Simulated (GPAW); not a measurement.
## How CdI2 absorbs and reflects light

Aim: the dielectric function of CdI2, and the optical constants that follow from it. The cell comes from an older database entry, whose edges can differ from later determinations, mostly by under a per cent.

Main program and level: GPAW 26.7.0; DFT, PBE, plane-wave PAW (GPAW data sets), scalar-relativistic, RPA, optical limit.

## Step 1: Starting point

Symmetry: P-3m1, No. 164, trigonal system. Conventional cell: a = 4.244 Å, b = 4.244 Å, c = 6.859 Å, α = 90.00°, β = 90.00°, γ = 120.00°. Nearest to I lie 3 Cd at 2.99 Å. Cd has 6 I at 2.99 Å nearest. Farther neighbours and most contacts between anions are not listed.

As a file:

```cif
data_structure
_symmetry_space_group_name_H-M 'P-3m1'
_symmetry_Int_Tables_number 164
_cell_length_a 4.2440
_cell_length_b 4.2440
_cell_length_c 6.8590
_cell_angle_alpha 90.000
_cell_angle_beta 90.000
_cell_angle_gamma 120.000
_cell_volume 106.99
loop_
_atom_site_label
_atom_site_type_symbol
_atom_site_symmetry_multiplicity
_atom_site_Wyckoff_symbol
_atom_site_fract_x
_atom_site_fract_y
_atom_site_fract_z
_atom_site_occupancy
I1 I 2 d 0.66667 0.33333 0.75080 1
Cd1 Cd 1 a 0.00000 0.00000 0.00000 1
```

## Step 2: Ground state

First the ground state: is it a metal or has it a gap?

This step: DFT, PBE, plane-wave PAW (GPAW data sets), scalar-relativistic, ground state (GPAW 26.7.0).

File gs.py:

```python
from ase import Atoms
from ase.dft.bandgap import bandgap
from gpaw import GPAW, PW, FermiDirac

atoms = Atoms(['I', 'I', 'Cd'],
              cell=[[4.244000000022, 0.000000000000, 0.000000000000],
                    [-2.122000000011, 3.675411813681, 0.000000000000],
                    [0.000000000000, 0.000000000000, 6.859000000000]],
              scaled_positions=[[0.666666666667, 0.333333333333, 0.750800000000],
                                [0.333333333333, 0.666666666667, 0.249200000000],
                                [0.000000000000, 0.000000000000, 0.000000000000]],
              pbc=[True, True, True])
atoms.calc = GPAW(mode=PW(500), xc='PBE', kpts={'size': (6, 6, 4), 'gamma': True},
                  occupations=FermiDirac(0.05), maxiter=150, txt='gs.txt')
print('energy (eV)', atoms.get_potential_energy())
print('Fermi level (eV)', atoms.calc.get_fermi_level())
print('valence electrons', atoms.calc.get_number_of_electrons())
print('gap (eV)', bandgap(atoms.calc, output=None)[0])
print('direct gap (eV)', bandgap(atoms.calc, direct=True, output=None)[0])
atoms.calc.write('gs.gpw')
```

The run is started by

```console
$ OMP_NUM_THREADS=1 python gs.py
```

Numbers of over 12 decimals in the logs are rounded to 6 here.

Log:

```text
__  _  _
 | _ |_)|_||  |
 |__||  | ||/\| - 26.7.0

Versions:
  Python: 3.12.14
  ASE:    3.29.0
  Numpy:  2.5.5
  Scipy:  1.18.1
  Libxc:  7.0.0

Input parameters:
  mode=PW(ecut=500.0),
  kpts=MonkhorstPack(size=(6, 6, 4), gamma=True),
  maxiter=150,
  occupations=Occupations(name='fermi-dirac', width=0.05, fixmagmom=False),
  xc=XC(name='PBE')

Diagonalizing LCAO Hamiltonian
Converting LCAO to pw mode

             I

         I

       Cd

Atoms  # Å, Bohr magnetons
|   | symbol |         x |        y |        z |    initial magnetic moments |
| 0 |      I |  2.122000 | 1.225137 | 5.149737 | ( 0.0000,  0.0000,  0.0000) |
| 1 |      I | -0.000000 | 2.450275 | 1.709263 | ( 0.0000,  0.0000,  0.0000) |
| 2 |     Cd |  0.000000 | 0.000000 | 0.000000 | ( 0.0000,  0.0000,  0.0000) |

Unit cell  # Å
| periodic |         x |        y |        z |  lengths |     angles |
|      yes |  4.244000 | 0.000000 | 0.000000 | 4.244000 |  90.000000 |
|      yes | -2.122000 | 3.675412 | 0.000000 | 4.244000 |  90.000000 |
|      yes |  0.000000 | 0.000000 | 6.859000 | 6.859000 | 120.000000 |

Number of symmetries: 12
Symmetry operations  # r_c * U_cc + t_c -> r_c
|    | kind |            matrix            |
|  0 |  σ   |  1, 1, 0,  0,-1, 0,  0, 0, 1 |
|  1 |  S6  |  1, 1, 0, -1, 0, 0,  0, 0,-1 |
|  2 |  E   |  1, 0, 0,  0, 1, 0,  0, 0, 1 |
|  3 |  C2  |  1, 0, 0, -1,-1, 0,  0, 0,-1 |
|  4 |  C2  |  0, 1, 0,  1, 0, 0,  0, 0,-1 |
|  5 |  C3  |  0, 1, 0, -1,-1, 0,  0, 0, 1 |
|  6 |  S6  |  0,-1, 0,  1, 1, 0,  0, 0,-1 |
|  7 |  σ   |  0,-1, 0, -1, 0, 0,  0, 0, 1 |
|  8 |  σ   | -1, 0, 0,  1, 1, 0,  0, 0, 1 |
|  9 |  i   | -1, 0, 0,  0,-1, 0,  0, 0,-1 |
| 10 |  C3  | -1,-1, 0,  1, 0, 0,  0, 0, 1 |
| 11 |  C2  | -1,-1, 0,  0, 1, 0,  0, 0,-1 |

BZ-sampling:
  Number of BZ points: 144
  Number of IBZ points: 24

  Monkhorst-Pack size: [6, 6, 4]
  Monkhorst-Pack shift: [0.083333, 0.083333, 0.125]

K-points  # in reciprocal-cell coordinates
|     |                                coordinates |     weight |
|   0 | (  0.00000000,   0.00000000,   0.00000000) | 0.00694444 |
|   1 | (  0.00000000,   0.00000000,   0.25000000) | 0.01388889 |
|   2 | (  0.00000000,   0.00000000,   0.50000000) | 0.00694444 |
|   3 | (  0.16666667,   0.00000000,  -0.25000000) | 0.04166667 |
|   4 | (  0.16666667,   0.00000000,   0.00000000) | 0.04166667 |
|   5 | (  0.16666667,   0.00000000,   0.25000000) | 0.04166667 |
|   6 | (  0.16666667,   0.00000000,   0.50000000) | 0.04166667 |
|   7 | (  0.33333333,  -0.16666667,   0.00000000) | 0.04166667 |
|   8 | (  0.33333333,  -0.16666667,   0.25000000) | 0.08333333 |
|   9 | (  0.33333333,  -0.16666667,   0.50000000) | 0.04166667 |
| ... |                                            |            |
|  23 | (  0.50000000,   0.50000000,   0.50000000) | 0.02083333 |

Plane wave coefficients: 2738
Cutoff: 500.0 eV

Spin-components: 1 (collinear spins)
Bands:           17
Projectors:      16
Spin-degeneracy: 2
Datatype:        complex128

Parallelization:
  kpt:    1
  domain: 1
  band:   1

Density:
  Valence electrons: 26.0
  Components: 1
  Grid points: [24 24 36]
  Charge: 0.0  # |e|

Potential:
  Grid points: [24 24 36]

species:
  I:
    name:    Iodine
    id:
    Z:       53.0
    valence: 7
    core:    46
    charge:  0.0  # [|e|]
    compensation charges:
      type: gauss
      rc: 0.37  # [Å]
      lmax: 2
    cutoffs:
      filter: 2.06  # [Å]
      core: 2.90  # [Å]
    projectors
    | kind |    occ | energy [eV] | rcut [Å] |
    |   5s |  2.000 |     -17.382 |    1.164 |
    |   5p |  5.000 |      -7.088 |    1.164 |
    |    s |        |       9.829 |    1.164 |
    |    p |        |      20.123 |    1.164 |
    |    d |        |       0.000 |    1.164 |

    Using partial waves for I as LCAO basis

  Cd:
    name:    Cadmium
    id:
    Z:       48.0
    valence: 12
    core:    36
    charge:  0.0  # [|e|]
    compensation charges:
      type: gauss
      rc: 0.38  # [Å]
      lmax: 2
    cutoffs:
      filter: 2.12  # [Å]
      core: 2.62  # [Å]
    projectors
    | kind |    occ | energy [eV] | rcut [Å] |
    |   5s |  2.000 |      -5.655 |    1.191 |
    |   5p |  0.000 |      -1.186 |    1.228 |
    |   4d | 10.000 |     -11.739 |    1.164 |
    |    s |        |      21.556 |    1.191 |
    |    p |        |      26.026 |    1.228 |
    |    d |        |      15.473 |    1.164 |

    Using partial waves for Cd as LCAO basis

Reference energy: -539254.709669  # eV

eigensolver:
  PPCG
  Converge bands: occupied
  niter=2

density mixing:
  MSR1-Mixer
  Pratt-step length: 0.05
  Maximum mixing coefficient: 0.75
  Old densities: 10
  SVD Regularization: 0.005
  Good broyden scale: 1.0
  Trust region scale: 1.0
  Backstep threshold: 4.0
  History deletion threshold: 6.0
  Fourier metric: weight=20.0, sigma=0.015

occupation numbers:
  Fermi-Dirac:
    width: 0.0500  # eV

poisson solver:
  ecut: 4000.0  # eV

xc functional:
  name: PBE with 2 nearest neighbor stencil

convergence criteria:
- Maximum [total energy] change in last 3 cyles: 0.0005 eV / valence electron
- Maximum integral of absolute [dens]ity change: 0.0001 electrons / valence electron
- Maximum integral of absolute [eigenst]ate change: 4e-08 eV^2 / valence electron
maximum number of iterations: 150

SCF iterations
|iter     |      energy | eigst |  dens |
|iter:   1||   -5.962716 | -0.81 |       |
|iter:   2||   -5.883174 | -2.57 | -1.32 |
|iter:   3||   -5.640538 | -1.50 | -1.36 |
|iter:   4||   -5.638031 | -3.42 | -1.88 |
|iter:   5||   -5.638089c| -3.94 | -2.43 |
|iter:   6||   -5.638117c| -5.76 | -3.07 |
|iter:   7||   -5.638120c| -6.69 | -3.66 |
|iter:   8||   -5.638120c| -7.66c| -4.11c|

Converged in 8 steps
SCF loop duration: 12.923 s (1.615 s/step)
Energy contributions relative to reference atoms: (reference = -539254.709669)

Energy contributions:
  Kinetic:          24.749066
  Coulomb:         -22.006734
  Zero:              0.026627
  External:          0.000000
  Xc:               -8.407080
  Entropy:          -0.000000
  Spinorbit:         0.000000
  ----------------------------
  Free energy:      -5.638120
  Extrapolated:     -5.638120

dipole moment: (-6.938787, -12.018332, -22.428436)  # |e|*Ang

Fermi level: 4.261
Eigenvalues  # (at kpt = [0.000, 0.000, 0.000])
| band index |      eig [eV] | occ [0-2] |
|          0 |        -9.208 |     2.000 |
|        ... |               |           |
|          5 |        -4.433 |     2.000 |
|          6 |        -4.433 |     2.000 |
|          7 |        -0.840 |     2.000 |
|          8 |         2.578 |     2.000 |
|          9 |         2.578 |     2.000 |
|         10 |         2.745 |     2.000 |
|         11 |         2.745 |     2.000 |
|         12 |         2.758 |     2.000 |
|         13 |         5.396 |     0.000 |
|         14 |         7.359 |     0.000 |
|         15 |         9.255 |     0.000 |
|         16 |         9.255 |     0.000 |

Gap: 2.404 eV
Transition (v -> c):
  (s=0, k=2, n=12, [0.00, 0.00, 0.50]) -> (s=0, k=23, n=13, [0.50, 0.50, 0.50])
Direct/indirect transitions are different
Direct gap: 2.638 eV
Transition at: (s=0, k=0, n=12, [0.00, 0.00, 0.00])

--- standard output ---
energy (eV) -5.638120
Fermi level (eV) 4.261320
valence electrons 26.0
gap (eV) 2.404470
direct gap (eV) 2.637856
```

Run time: 14 s. Hardware: 1 thread of Arm Neoverse V2, shared host; peak memory 0.18 GiB.

Numbers from this step:

* energy: -5.638 eV
* Fermi energy: 4.261 eV
* gap on the k-mesh: 2.404 eV
* direct gap on the mesh: 2.638 eV
* electrons: 26

There is a gap, 2.40 eV on this mesh (points off the mesh can give less), so no carriers' term is needed.

## Step 3: Bands for the response

The response needs many more empty bands than the density does.

This step: DFT, PBE, plane-wave PAW (GPAW data sets), scalar-relativistic, bands at fixed density (GPAW 26.7.0).

File nscf.py:

```python
from ase.dft.bandgap import bandgap
from gpaw import GPAW, FermiDirac

calc = GPAW('gs.gpw').fixed_density(kpts={'size': (9, 9, 5), 'gamma': True}, nbands=69, convergence={'bands': 63},
                                    occupations=FermiDirac(0.001), txt='nscf.txt')
print('gap (eV)', bandgap(calc, output=None)[0])
print('direct gap (eV)', bandgap(calc, direct=True, output=None)[0])
print('top band over the Fermi level (eV)', min(calc.get_eigenvalues(kpt=k)[62] for k in range(len(calc.get_ibz_k_points()))) - calc.get_fermi_level())
calc.write('full.gpw', mode='all')
```

The run is started by

```console
$ OMP_NUM_THREADS=1 python nscf.py
```

Log:

```text
Diagonalizing LCAO Hamiltonian
Converting LCAO to pw mode
convergence criteria:
- Maximum integral of absolute [eigenst]ate change: 4e-08 eV^2 / valence electron
maximum number of iterations: 150

SCF iterations
|iter     |      energy | eigst |  dens |
|iter:   1||             | +3.78 |       |
|iter:   2||             | +2.49 |       |
|iter:   3||             | +1.38 |       |
|iter:   4||             | +0.24 |       |
|iter:   5||             | -0.52 |       |
|iter:   6||             | -1.20 |       |
|iter:   7||             | -1.74 |       |
|iter:   8||             | -2.30 |       |
|iter:   9||             | -2.80 |       |
|iter:  10||             | -3.34 |       |
|iter:  11||             | -3.86 |       |
|iter:  12||             | -4.44 |       |
|iter:  13||             | -4.99 |       |
|iter:  14||             | -5.49 |       |
|iter:  15||             | -5.86 |       |
|iter:  16||             | -6.19 |       |
|iter:  17||             | -6.48 |       |
|iter:  18||             | -6.81 |       |
|iter:  19||             | -7.11 |       |
|iter:  20||             | -7.38 |       |
|iter:  21||             | -7.59c|       |
SCF steps: 21
  __  _  _
 | _ |_)|_||  |
 |__||  | ||/\| - 26.7.0

Versions:
  Python: 3.12.14
  ASE:    3.29.0
  Numpy:  2.5.5
  Scipy:  1.18.1
  Libxc:  7.0.0

Input parameters:
  mode=PW(ecut=500.0),
  convergence={'bands': 63},
  gpts=array([24, 24, 36]),
  kpts=MonkhorstPack(size=(9, 9, 5), gamma=True),
  maxiter=150,
  nbands=69,
  occupations=Occupations(name='fermi-dirac', width=0.001, fixmagmom=False),
  parallel={},
  xc=XC(name='PBE')

--- standard output ---
gap (eV) 2.364864
direct gap (eV) 2.637856
top band over the Fermi level (eV) 29.774311
```

It took 4.3 min on 1 thread; peak memory 0.35 GiB.

This step gave:

| Item | Value |
| --- | --- |
| gap on the k-mesh | 2.365 eV |

## Step 4: Dielectric function, RPA

Local fields let the induced charge screen the field inside the cell, which as a rule lowers ε, most along directions where the density is uneven.

This step: DFT, PBE, plane-wave PAW (GPAW data sets), scalar-relativistic, RPA, optical limit (GPAW 26.7.0).

File df.py:

```python
from gpaw.response.df import DielectricFunction

df = DielectricFunction('full.gpw', frequencies={'type': 'nonlinear', 'domega0': 0.03, 'omega2': 8},
                        ecut=60,
                        eta=0.1,
                        nbands=63,
                        txt='df.txt')
for direction in ['x', 'z']:
    df.get_dielectric_function(xc='RPA', direction=direction, filename=f'df_{direction}.csv')
```

The run is started by

```console
$ OMP_NUM_THREADS=1 python df.py
```

Log:

```text
Using integrator: PointIntegrator
NonLinearFrequencyDescriptor(from 0.000 to 45.857 eV, 454 points)
Nonperiodic BCs:  [False False False]
Using integrator: PointIntegrator
NonLinearFrequencyDescriptor(from 0.000 to 45.857 eV, 454 points)
Nonperiodic BCs:  [False False False]

Calculating chi0 body with:
    Ground state adapter containing:
    Number of spins: 1
    Number of kpoints: 405
    Number of irreducible kpoints: 50
    Number of completely occupied states: 13
    Number of partially occupied states: 13

    Linear response parametrization:
    q_c: [0.0, 0.0, 0.0]
    Number of frequency points: 454
    Planewave cutoff: 60.0
    Number of bands: 63
    Number of planewaves: 111
    Broadening (eta): 0.1

Integrating chi0 body.

Symmetries of q_c:
    Direct symmetries (Uq -> q): 12
    Indirect symmetries (TUq -> q): 0
In total 12 allowed symmetries.

50 groups of equivalent kpoints. 87.654321% reduction.

Integral kind: spectral function

Calculating chi0 optical extensions with:
    Ground state adapter containing:
    Number of spins: 1
    Number of kpoints: 405
    Number of irreducible kpoints: 50
    Number of completely occupied states: 13
    Number of partially occupied states: 13

    Linear response parametrization:
    Number of frequency points: 454
    Planewave cutoff: 60.0
    Number of bands: 63
    Number of planewaves: 111
    Broadening (eta): 0.1
Integrating chi0 head and wings.

Symmetries of q_c:
    Direct symmetries (Uq -> q): 12
    Indirect symmetries (TUq -> q): 0
In total 12 allowed symmetries.

50 groups of equivalent kpoints. 87.654321% reduction.

Integral kind: spectral function wings
```

It took 29 s on 1 thread; peak memory 0.51 GiB.

Numbers from this step:

```
electronic dielectric constant ε∞, mean over x, y and z (by symmetry where fewer were run) : 4.888
main peak of Im epsilon, first axis                                                        : 5.882 eV
centre of weight of the strongest loss peak in the window                                  : 16.56 eV
```

The Im ε has structure finer than the step of the table below, so its rows give means over 1 eV, whole bins alone (the curve runs from 0 to 21.9 eV). Peaks (eV: height): E ∥ x 4.0: 6.68, 4.6: 6.66, 5.2: 7.56, 5.9: 9.04; E ∥ z 3.1: 3.61, 6.0: 6.82, 7.8: 4.85, 8.7: 5.26.

Values under the direct gap are tails of Lorentzian lines. Table of Im ε by photon energy; means over each step:

| photon energy (eV) | E ∥ x | E ∥ z |
| --- | --- | --- |
| 1 | 0.0365 | 0.0282 |
| 2 | 0.129 | 0.125 |
| 3 | 1.53 | 2.14 |
| 4 | 5.41 | 1.98 |
| 5 | 5.94 | 1.72 |
| 6 | 6.50 | 5.37 |
| 7 | 4.41 | 4.78 |
| 8 | 3.81 | 4.01 |
| 9 | 2.50 | 4.34 |
| 10 | 2.07 | 2.98 |
| 11 | 1.53 | 1.81 |
| 12 | 1.18 | 1.18 |
| 13 | 1.05 | 1.01 |
| 14 | 0.910 | 0.933 |
| 15 | 0.685 | 0.855 |
| 16 | 0.572 | 0.590 |
| 17 | 0.546 | 0.506 |
| 18 | 0.448 | 0.459 |
| 19 | 0.464 | 0.445 |
| 20 | 0.395 | 0.387 |
| 21 | 0.341 | 0.370 |

(Continued in part 2 of 2.)

[Machine, clock and banner lines and Python warnings are left out of the logs.]

[Logs are printed without paths, hosts, clocks, repeated set-up lines and the standing remarks that a program may print on its own settings, such as how far it seeks lower states.]

[Hosts, paths, dates, database ids (printed as entryN), source tags and the programs' standing remarks are cut or masked in the printed files.]
